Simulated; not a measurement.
**The substitutional impurity Zr_Ga in Ga2O3 (C2/m) at charge −1**

Aim: the structure, spin and electronic states of Zr_Ga in Ga2O3 (C2/m) with charge −1. The model is a cell of 120 host atoms with 1 Ga taken out and 1 Zr put in.

Main program and level: unnamed code; plane-wave PAW DFT, r2SCAN; relaxation and single points of a defect supercell at fixed charge in a uniform background.

## Step 1: Set-up

The cell holds 120 atoms: 47 Ga, 72 O and 1 Zr. Cell: a = 12.253 Å, b = 9.117 Å, c = 11.616 Å, α = 90.0°, β = 103.8°, γ = 90.0°. It derives from Ga2O3 (space group C2/m). Nearest the centre at fractional (0.591, 0.500, 0.397): Zr48 at 0.00 Å, O78 at 1.83 Å, O90 at 1.84 Å, O50 at 1.84 Å, O56 at 1.87 Å, Ga88 at 3.04 Å, Ga8 at 3.04 Å, Ga42 at 3.28 Å. The cell carries charge −1.

The host's dielectric constants go in as inputs: (4.07, 4.18, 4.18) for the electrons alone, principal values (10.78, 10.83, 13.86) with the ions, computed on the host (DFPT, PBEsol, on the r2SCAN cell), and a cell off the functional's own equilibrium shifts the ionic part.

The cell's shortest repeat is 9.1 Å.

The run is spin-polarised, with the moment locked to 2 μB.

## Step 2: Geometry, r2SCAN

Random displacements of about 0.05 Å break the site symmetry at the start, so that the relaxation can reach a distorted minimum if there is one. Forces are taken at one point at (¼, ¼, ¼). The cell holds 1 electron more than the neutral one, with a uniform background that keeps it neutral on the whole. The moment is locked at 2 μB to get this spin state; other moments, where tried, are runs of their own.

Input file qm1_M2.relax/input.yaml:

```yaml
crystal:
  lattice:
    - [12.25319083, 0.0, -0.00523009]
    - [0.0, 9.11688287, 0.0]
    - [-2.76692459, 0.0, 11.28190484]
  atoms:
    - { symbol: Ga, position: [0.34129147, 0.0, 0.34277278] }
    - { symbol: Ga, position: [0.84129147, 0.16666667, 0.34277278] }
[... 2 atom lines left out ...]
    - { symbol: Ga, position: [0.4094761, 0.16666667, 0.10259635] }
[... 2 atom lines left out ...]
    - { symbol: Ga, position: [0.5905239, 0.16666667, 0.39740365] }
[... 1 atom line left out ...]
    - { symbol: O, position: [0.503746, 0.0, 0.37190185] }
[... 2 atom lines left out ...]
    - { symbol: O, position: [0.32666853, 0.16666667, 0.21823812] }
[... 2 atom lines left out ...]
    - { symbol: O, position: [0.67333147, 0.16666667, 0.28176188] }
[... 2 atom lines left out ...]
    - { symbol: O, position: [0.33580996, 0.16666667, 0.44544077] }
[... 18 atom lines left out ...]
    - { symbol: O, position: [0.66419004, 0.16666667, 0.55455923] }
[... 2 atom lines left out ...]
    - { symbol: Ga, position: [0.34129147, 0.33333333, 0.34277278] }
    - { symbol: Ga, position: [0.84129147, 0.5, 0.34277278] }
[... 1 atom line left out ...]
    - { symbol: Ga, position: [0.65870853, 0.33333333, 0.15722722] }
    - { symbol: Ga, position: [0.4094761, 0.5, 0.10259635] }
[... 2 atom lines left out ...]
    - { symbol: Zr, position: [0.5905239, 0.5, 0.39740365] }
[... 1 atom line left out ...]
    - { symbol: O, position: [0.503746, 0.33333333, 0.37190185] }
    - { symbol: O, position: [0.496254, 0.33333333, 0.12809815] }
[... 1 atom line left out ...]
    - { symbol: O, position: [0.32666853, 0.5, 0.21823812] }
    - { symbol: O, position: [0.82666853, 0.33333333, 0.21823812] }
[... 1 atom line left out ...]
    - { symbol: O, position: [0.67333147, 0.5, 0.28176188] }
[... 1 atom line left out ...]
    - { symbol: O, position: [0.66419004, 0.5, 0.05455923] }
    - { symbol: O, position: [0.33580996, 0.5, 0.44544077] }
    - { symbol: O, position: [0.83580996, 0.33333333, 0.44544077] }
[... 3 atom lines left out ...]
    - { symbol: Ga, position: [0.65870853, 0.33333333, 0.65722722] }
    - { symbol: Ga, position: [0.4094761, 0.5, 0.60259635] }
    - { symbol: Ga, position: [0.9094761, 0.33333333, 0.60259635] }
[... 4 atom lines left out ...]
    - { symbol: O, position: [0.496254, 0.33333333, 0.62809815] }
[... 2 atom lines left out ...]
    - { symbol: O, position: [0.82666853, 0.33333333, 0.71823812] }
[... 1 atom line left out ...]
    - { symbol: O, position: [0.67333147, 0.5, 0.78176188] }
[... 1 atom line left out ...]
    - { symbol: O, position: [0.66419004, 0.5, 0.55455923] }
[... 2 atom lines left out ...]
    - { symbol: Ga, position: [0.34129147, 0.66666667, 0.34277278] }
    - { symbol: Ga, position: [0.84129147, 0.83333333, 0.34277278] }
[... 1 atom line left out ...]
    - { symbol: Ga, position: [0.65870853, 0.66666667, 0.15722722] }
    - { symbol: Ga, position: [0.4094761, 0.83333333, 0.10259635] }
[... 2 atom lines left out ...]
    - { symbol: Ga, position: [0.5905239, 0.83333333, 0.39740365] }
[... 1 atom line left out ...]
    - { symbol: O, position: [0.503746, 0.66666667, 0.37190185] }
    - { symbol: O, position: [0.496254, 0.66666667, 0.12809815] }
[... 1 atom line left out ...]
    - { symbol: O, position: [0.32666853, 0.83333333, 0.21823812] }
    - { symbol: O, position: [0.82666853, 0.66666667, 0.21823812] }
[... 1 atom line left out ...]
    - { symbol: O, position: [0.67333147, 0.83333333, 0.28176188] }
[... 2 atom lines left out ...]
    - { symbol: O, position: [0.33580996, 0.83333333, 0.44544077] }
    - { symbol: O, position: [0.83580996, 0.66666667, 0.44544077] }
[... 3 atom lines left out ...]
    - { symbol: Ga, position: [0.65870853, 0.66666667, 0.65722722] }
[... 1 atom line left out ...]
    - { symbol: Ga, position: [0.9094761, 0.66666667, 0.60259635] }
[... 4 atom lines left out ...]
    - { symbol: O, position: [0.496254, 0.66666667, 0.62809815] }
[... 2 atom lines left out ...]
    - { symbol: O, position: [0.82666853, 0.66666667, 0.71823812] }
[... 3 atom lines left out ...]
    - { symbol: O, position: [0.66419004, 0.83333333, 0.55455923] }
[... 1 atom line left out ...]
    - { symbol: O, position: [0.83580996, 0.66666667, 0.94544077] }
  host:
    repeats: [1, 3, 2]
    atoms:
      - { symbol: Ga, position: [0.34129147, 0.0, 0.68554557] }
      - { symbol: Ga, position: [0.84129147, 0.5, 0.68554557] }
      # ... 18 more atoms of the perfect host
total_charge: -1
basis:
  ecutwfc: 500
  xc_grid: 2
hamiltonian:
  xc: r2scan
  pseudopotentials: { kind: paw, paw: { folder: soft_1 } }
kpoints:
  mp_grid: { grid: [1, 1, 1], shift: [0.25, 0.25, 0.25] }
magnetization:
  spin_polarized: true
  initial_magnetization: 2
  spin_locking: { lock_magnetization: hard }
scf:
  occupations: { method: fixed }
  max_iter: 100
output:
  forces: true
  charged_corrections:
    epsilon: [4.07, 4.18, 4.18]
    static_epsilon: [[11.02, 0.0, -0.83], [0.0, 10.83, 0.0], [-0.83, 0.0, 13.62]]
    defect_position: [0.590524, 0.5, 0.397404]
relax:
  f_tol: 0.02
  max_steps: 80
  random_displacement: { amplitude: 0.05, seed: 9949 }
checkpoint:
  write: "../qm1_M2.relax.run"
  compress: false
  write_wavefunctions: true
  write_every: 100000
```

Launch:

```bash
$ dft run input.yaml --threads 32 --pin off --max-ram 56524MiB --backend cuda --events-out ev --progress --plain --runs-dir out --max-vram 78GiB
```

The program printed:

```text
Warning: This run holds its total moment fixed (magnetization.spin_locking.lock_magnetization: hard) and mixes its density by anderson or broyden (scf.mixing.algorithm, typed or taken by auto). Slabs  [...]
Engine: dft, aarch64-unknown-linux-gnu
[...]
Pseudopotential: Ga, paw, valence charge 13, recommended cutoff 500 eV (meta_gga), soft_1/Ga.paw
Pseudopotential: O, paw, valence charge 6, recommended cutoff 500 eV (meta_gga), soft_1/O.paw
Pseudopotential: Zr, paw, valence charge 12, recommended cutoff 500 eV (meta_gga), soft_1/Zr.paw
Functional definition: r2SCAN
[...]
Crystal: 120 atoms, lattice volume = 1260.180 Å³
Basis set: ecut = 500 eV, 32007 PW (Γ), exchange–correlation on 180×144×180 points (8 copies of the dense FFT grid, shifted against one another)
[...]
Functional: x = r2scan, c = r2scan; τ floored in thin density (d = 2e-4 eV/Å³)
SCF iter   1: F=—  HF=-223347.398533 eV  |F-HF|=—  |Δ(HF+E_count)|=         —  Δρ=6.47e-2 (↑6.24e-2 ↓6.47e-2)  dr2=1.08e2  dr2_τ=2.14e0  dr2_m=2.94e-1  M=2.000 μB ∫|m|=2.076 μB  β_m=1.20  ethr=3.10e-3 [...]
[...]
spin=Collinear: Resta preconditioning applied to the charge; magnetization (m = ρ↑ − ρ↓) channel mixes plain (no charge-response kernel on spin).
SCF iter   2: F=—  HF=-223332.599904 eV  |F-HF|=—  |Δ(HF+E_count)|=    1.48e1  Δρ=4.29e-2 (↑4.29e-2 ↓4.26e-2)  dr2=4.84e1  dr2_τ=1.67e-1  dr2_m=1.06e-2  M=2.000 μB ∫|m|=2.169 μB  β_m=1.20  ethr=3.10e- [...]
[...]
SCF 1 converged in 13 iterations: F = -223324.849737 eV  dr2 = 1.83e-6
[...]
SCF 2 converged in 8 iterations: F = -223327.305704 eV  dr2 = 2.14e-5
[...]
SCF 3 converged in 10 iterations: F = -223328.020968 eV  dr2 = 7.81e-6
[...]
SCF 9 converged in 2 iterations: F = -223328.136668 eV  dr2 = 9.11e-9
[...]
```

Wall time 19 s (1 × NVIDIA GB200 with 32 threads of Arm Neoverse V2, shared host); peak memory 4.1 GiB.

The steps of the relaxation:

```csv
step,energy less that of the first step (eV),largest force component (eV/Å)
1,0.0000,5.3432
2,-2.4560,1.0803
3,-3.1712,0.6533
4,-3.2773,0.2245
5,-3.2849,0.0988
6,-3.2866,0.0491
7,-3.2869,0.0078
8,-3.2869,0.0078
```

The atoms that moved most (Å, from the sites as typed, ahead of the random displacement):

```csv
atom,dx,dy,dz,length
O56,0.075,0.000,-0.105,0.129
O78,0.043,-0.001,0.119,0.126
Ga64,-0.006,-0.030,0.097,0.101
Ga104,-0.006,0.029,0.097,0.101
O90,-0.021,0.096,0.000,0.098
O50,-0.017,-0.093,0.005,0.094
O59,0.093,0.000,-0.008,0.093
Ga8,0.044,-0.071,0.020,0.086
```

The largest force component ends at 0.0078 eV/Å, within the tolerance of 0.02 eV/Å. The energy fell by 3.29 eV, counted from the randomly displaced start.

Neighbours of Zr48 at the end:

```csv
atom,distance (Å)
O78,1.938
O90,1.946
O50,1.946
O56,1.979
Ga88,3.107
Ga8,3.114
O100,3.180
O60,3.181
O59,3.238
```

## Step 3: Levels and charges at this geometry

Defect states can disperse in a cell of this size, so the energy is taken again at a 2×2×2 shifted mesh, on the relaxed structure. This run also reports how far each state near the gap is spread, and the spin density at the nuclei.

The sampling is now a 2×2×2 shifted mesh.

Input file qm1_M2.point/input.yaml:

```yaml
crystal:
  checkpoint: "../qm1_M2.relax.run"
  host: checkpoint
total_charge: -1
basis:
  ecutwfc: 500
  xc_grid: 2
hamiltonian:
  xc: r2scan
  pseudopotentials: { kind: paw, paw: { folder: soft_1 } }
kpoints:
  mp_grid: { grid: [2, 2, 2], shift: [0.5, 0.5, 0.5] }
magnetization:
  spin_polarized: true
  initial_magnetization: 2
  spin_locking: { lock_magnetization: hard }
scf:
  occupations: { method: fermi_dirac, width: 0.01 }
  max_iter: 100
output:
  forces: true
  eigenvalues: true
  charged_corrections:
    epsilon: [4.07, 4.18, 4.18]
    static_epsilon: [[11.02, 0.0, -0.83], [0.0, 10.83, 0.0], [-0.83, 0.0, 13.62]]
    defect_position: [0.590524, 0.5, 0.397404]
  eigenstates: { localisation: true }
  populations: true
  efg: {}
checkpoint:
  read: "../qm1_M2.relax.run"
  write: "../qm1_M2.point.run"
  compress: false
  write_wavefunctions: false
  write_every: 100000
```

The program printed:

```text
[...]
crystal.checkpoint: the structure is that of <dir>, a `relax` run, at its step 8: its result, under r2scan at a charge of -1 e; 120 atoms read, 0 with a starting moment; crystal.structure_sha256 for t [...]
Zr: output.efg is read without spin–orbit coupling, which moves field gradients at and beside such atoms by some per cent and up to a factor of two; PAW files take it under magnetization.noncollinear  [...]
[...]
Crystal: 120 atoms, lattice volume = 1260.180 Å³
Basis set: ecut = 500 eV, 32007 PW (Γ), exchange–correlation on 180×144×180 points (8 copies of the dense FFT grid, shifted against one another)
Bands: 649, of which v1, the nominal top of the filled ones, is band 528 counted from 1 (527 counted from 0)
[...]
k-points: 4 of 8 (time reversal used)
[...]
SCF 1 converged in 8 iterations: F = -223328.126717 eV  dr2 = 4.10e-8
[...]
SCF converged after 8 iterations
[...]
--- Löwdin populations: 120 sites ---
[...]
spilling = 0.002723 (of n_electrons = 1056.000000)
[...]
```

Elapsed: 19 s, on 1 × NVIDIA GB200 with 32 threads; peak memory 5.3 GiB; 4.6 min of CPU time.

Under r2SCAN at a 2×2×2 shifted mesh the largest force component on this structure is 0.03 eV/Å.

From eigenstates.tsv, first k-point; energies on the run's zero. The participation number counts the atoms that a state is spread over, of 120; bands count from 0.

```csv
spin,band,energy (eV),occupation,participation,largest share on,share
down,521,7.642,1.00,15.8,O72,0.10
down,522,7.666,1.00,41.5,O79,0.05
down,523,7.688,1.00,16.1,O11,0.13
down,524,7.716,1.00,26.5,O69,0.09
down,525,7.735,1.00,24.1,O12,0.08
down,526,7.778,1.00,48.8,O37,0.04
down,527,11.757,0.00,116.9,Ga8,0.01
down,528,12.554,0.00,116.1,Ga88,0.01
down,529,12.711,0.00,116.8,Zr48,0.01
down,530,12.937,0.00,2.6,Zr48,0.61
down,531,13.368,0.00,18.2,Zr48,0.22
up,524,7.692,1.00,26.2,O69,0.09
up,525,7.711,1.00,23.4,O12,0.08
up,526,7.753,1.00,48.3,O37,0.04
up,527,11.688,1.00,116.6,Ga8,0.01
up,528,12.485,1.00,115.6,Ga88,0.02
up,529,12.646,1.00,116.7,Zr48,0.01
up,530,12.902,0.00,2.6,Zr48,0.61
up,531,13.309,0.00,68.1,Zr48,0.08
up,532,13.396,0.00,3.7,Zr48,0.50
up,533,13.581,0.00,64.2,Zr48,0.07
up,534,13.698,0.00,67.1,Zr48,0.07
```

Under r2SCAN at the first k-point of a 2×2×2 shifted mesh, the highest filled state is spin up, spread over 117 of 120 atoms, and the lowest empty one, 0.89 eV below it, is spin down, spread over 117 of 120 atoms.

The atoms' spheres hold 1.02 of the 2 μB, none over 0.02 μB.

Contact couplings A = (2/3) μ0 ge μB gN μN ρs / (2S h), for each element's most abundant magnetic isotope:

```csv
atom,isotope,distance from the centre (Å),contact spin density (e/Å³),A (MHz)
Ga1,69Ga,5.45,2.43,193.6
Ga88,69Ga,3.11,2.35,187.5
Ga8,69Ga,3.11,2.32,185.3
Ga24,69Ga,5.43,2.24,178.7
Ga81,69Ga,3.39,2.18,173.6
Ga4,69Ga,5.51,2.17,172.9
Ga41,69Ga,3.39,2.17,172.8
Ga2,69Ga,4.46,2.15,171.1
Ga82,69Ga,4.47,2.14,170.7
Ga44,69Ga,3.52,2.14,170.7
```

From the caveats of place-levels on the r2SCAN run of this state at a 2×2×2 shifted mesh, each cut to its opening words:

- charge −1 (2 μB): it parts from the run at its places by a charge that spreads by about 3.9 Å along one vector (1.6 Å or more is wide), by its potential at epsilon [4.07, 4.18, [...]
- charge −1 (2 μB): its alignment with the host at atomic sites is doubtful: the mean over the far sites moves by -0.0713 eV from their farther parts to their nearer, more than [...]
- charge −1 (2 μB): its moments are held at its close (magnetization.spin_locking), by a field of 0.527 eV a Bohr magneton, and its energy and levels are of the state that this [...]
- charge −1 (2 μB): flagged: stability check not made

## Step 4: Summary of results

```yaml
charge: −1
total_moment: 2.00 μB, locked in the input
energy_over_the_lowest_state_of_this_charge_uncorrected: 0.93 eV
energy_gained_in_the_first_finished_relaxation_of_this_state_as_set_up: 3.29 eV, from the randomly displaced start
largest_displacement_from_the_ideal_sites: 0.13 Å
neighbours_of_zr48: O 1.94, O 1.95, O 1.95, O 1.98, Ga 3.11, Ga 3.11 Å
move_of_zr48_off_its_site: 0.04 Å
highest_filled_state_at_the_first_k_point: spin up, spread over 117 of 120 atoms
lowest_empty_state_at_the_first_k_point: 0.89 eV below it, spin down, spread over 117 of 120 atoms
```

**Reading.** At charge −1 the cell relaxes by 3.29 eV from its start (a figure that depends in part on that start) in its first finished relaxation; after the last one (r2SCAN) atoms stand up to 0.13 Å from the ideal sites; at the first k-point the highest filled state is spread over 117 of 120 atoms and the lowest empty one lies 0.89 eV below it. place-levels (r2SCAN) holds charge −1 at 0 μB (lowest) and 2 μB (0.92 eV over the lowest), and puts (0/−1) at 3.05 eV (with band filling) (no change of the lowest state) above the valence top, with a gap of 3.04 eV. Another run of this charge, with another spin or start, lies 0.93 eV lower under r2SCAN at a 2×2×2 shifted mesh, so this is not the ground state. The energy fell by 3.287 eV from the randomly displaced start; against the sites as typed, O56 ends farthest off, by 0.13 Å. Under r2SCAN the spin or a carrier reads as spread out; as far as it is, those hyperfine couplings shrink as the cell grows and aren't those of a centre alone. What this leaves open: r2SCAN makes the gap too small and tends to spread out bound carriers.

[Logs are printed without paths, hosts, clocks, repeated set-up lines and the standing remarks that a program may print on its own settings, such as how far it seeks lower states.]

[Hosts, paths, dates, database ids (printed as entryN), source tags and the programs' standing remarks are cut or masked in the printed files.]

[A defect's name tells the site on which it was built; relaxed atoms can leave that site.]

[For some hosts the program warned that the k-mesh of the response run may be too coarse for force constants and the static dielectric constant; such warnings are not shown here.]
